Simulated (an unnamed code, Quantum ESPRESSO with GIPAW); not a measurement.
# 39K assignment in K3GaF6

The values are calculated: DFT, PBE, plane-wave PAW (pslibrary 1.0.0 recipes), scalar-relativistic, GIPAW shieldings (Quantum ESPRESSO with GIPAW, a patched development version). Shieldings are without the macroscopic shape term, which is common to all sites.

```cif
data_structure
_symmetry_space_group_name_H-M 'P 1'
_symmetry_Int_Tables_number 1
_cell_length_a 6.1270
_cell_length_b 6.1270
_cell_length_c 6.1270
_cell_angle_alpha 60.000
_cell_angle_beta 60.000
_cell_angle_gamma 60.000
_cell_volume 162.64
loop_
_atom_site_label
_atom_site_type_symbol
_atom_site_fract_x
_atom_site_fract_y
_atom_site_fract_z
_atom_site_occupancy
Ga1 Ga 0.50000 0.50000 0.50000 1
K2 K 0.00000 0.00000 0.00000 1
K3 K 0.75000 0.75000 0.75000 1
K4 K 0.25000 0.25000 0.25000 1
F5 F 0.70980 0.70980 0.29020 1
F6 F 0.29020 0.29020 0.70980 1
F7 F 0.70980 0.29020 0.70980 1
F8 F 0.29020 0.70980 0.70980 1
F9 F 0.29020 0.70980 0.29020 1
F10 F 0.70980 0.29020 0.29020 1
```

The cell is an entry of the Crystallography Open Database; it need not be the form that is stable at ambient conditions.

The K sites:

| site | atom no. | atoms in cell | site symmetry | surroundings | bonds (Å) |
| --- | --- | --- | --- | --- | --- |
| K(1) | 2 | 1 | m-3m | KF6 | 2.515 |
| K(2) | 3 | 2 | -43m | KF12 | 3.083 |

The lines to be assigned:

| line | σ_iso (ppm) | relative area | span (ppm) | skew |
| --- | --- | --- | --- | --- |
| A | 1247.6 | 2 | 0.0 | - |
| B | 1166.3 | 1 | 0.0 | - |

Simulated spectrum: 39K static powder, 9.4 T (18.7 MHz), lines broadened by 3 ppm; the axis counts ppm from the isotropic position of the most shielded site, as −Δσ; rigid lattice, with dipolar and J couplings and satellite transitions left out.

offset (ppm), intensity and a bar:
```
     96.6       0.00 
     93.1       0.00 
     89.6       0.00 
     86.2       0.01 
     83.0       0.22 #######
     81.4       0.50 ###############
     79.5       0.18 ######
     76.0       0.01 
     72.8       0.00 
     69.4       0.00 
     65.9       0.00 
     62.7       0.00 
     59.2       0.00 
     55.7       0.00 
     52.3       0.00 
     49.1       0.00 
     45.6       0.00 
     42.1       0.00 
     38.9       0.00 
     35.5       0.00 
     32.0       0.00 
     28.8       0.00 
     25.3       0.00 
     21.8       0.00 
     18.4       0.00 
     15.2       0.00 
     11.7       0.00 
      8.2       0.01 
      5.0       0.02 #
      1.6       0.48 ##############
      0.0       1.00 ##############################
     -1.9       0.34 ##########
     -5.1       0.02 #
     -8.6       0.01 
    -12.1       0.00 
    -15.3       0.00
```

Most prominent maxima (ppm: height): 81.4: 0.50, 0.0: 1.00.

**Question.** Which site gives which line?

The calculated assignment is A is K(2) (KF12); B is K(1) (KF6). The areas settle A and B, whose multiplicities are unique.

Measured cost of this study's runs, whether or not they are used above (PBE, K3GaF6, 10 atoms, k-mesh 3×3×3, cutoff 70 Ry), all on 4 MPI ranks of Arm Neoverse V1, shared host:

| program | run | wall time |
| --- | --- | --- |
| Quantum ESPRESSO's pw.x | SCF | 38 s |
| Quantum ESPRESSO's gipaw.x | NMR shieldings | 6.8 min |

Each time is that of one step. Some steps read the files of earlier runs, which need not all be listed here.

[Banner, clock, file and message-heading lines were taken out of the pw.x and gipaw.x logs.]

[Logs are printed without paths, hosts, clocks, repeated set-up lines and the standing remarks that a program may print on its own settings, such as how far it seeks lower states.]

[Hosts, paths, dates, database ids (printed as entryN), source tags and the programs' standing remarks are cut or masked in the printed files.]

[This study's Quantum ESPRESSO runs used a patched development version (8.0dev).]
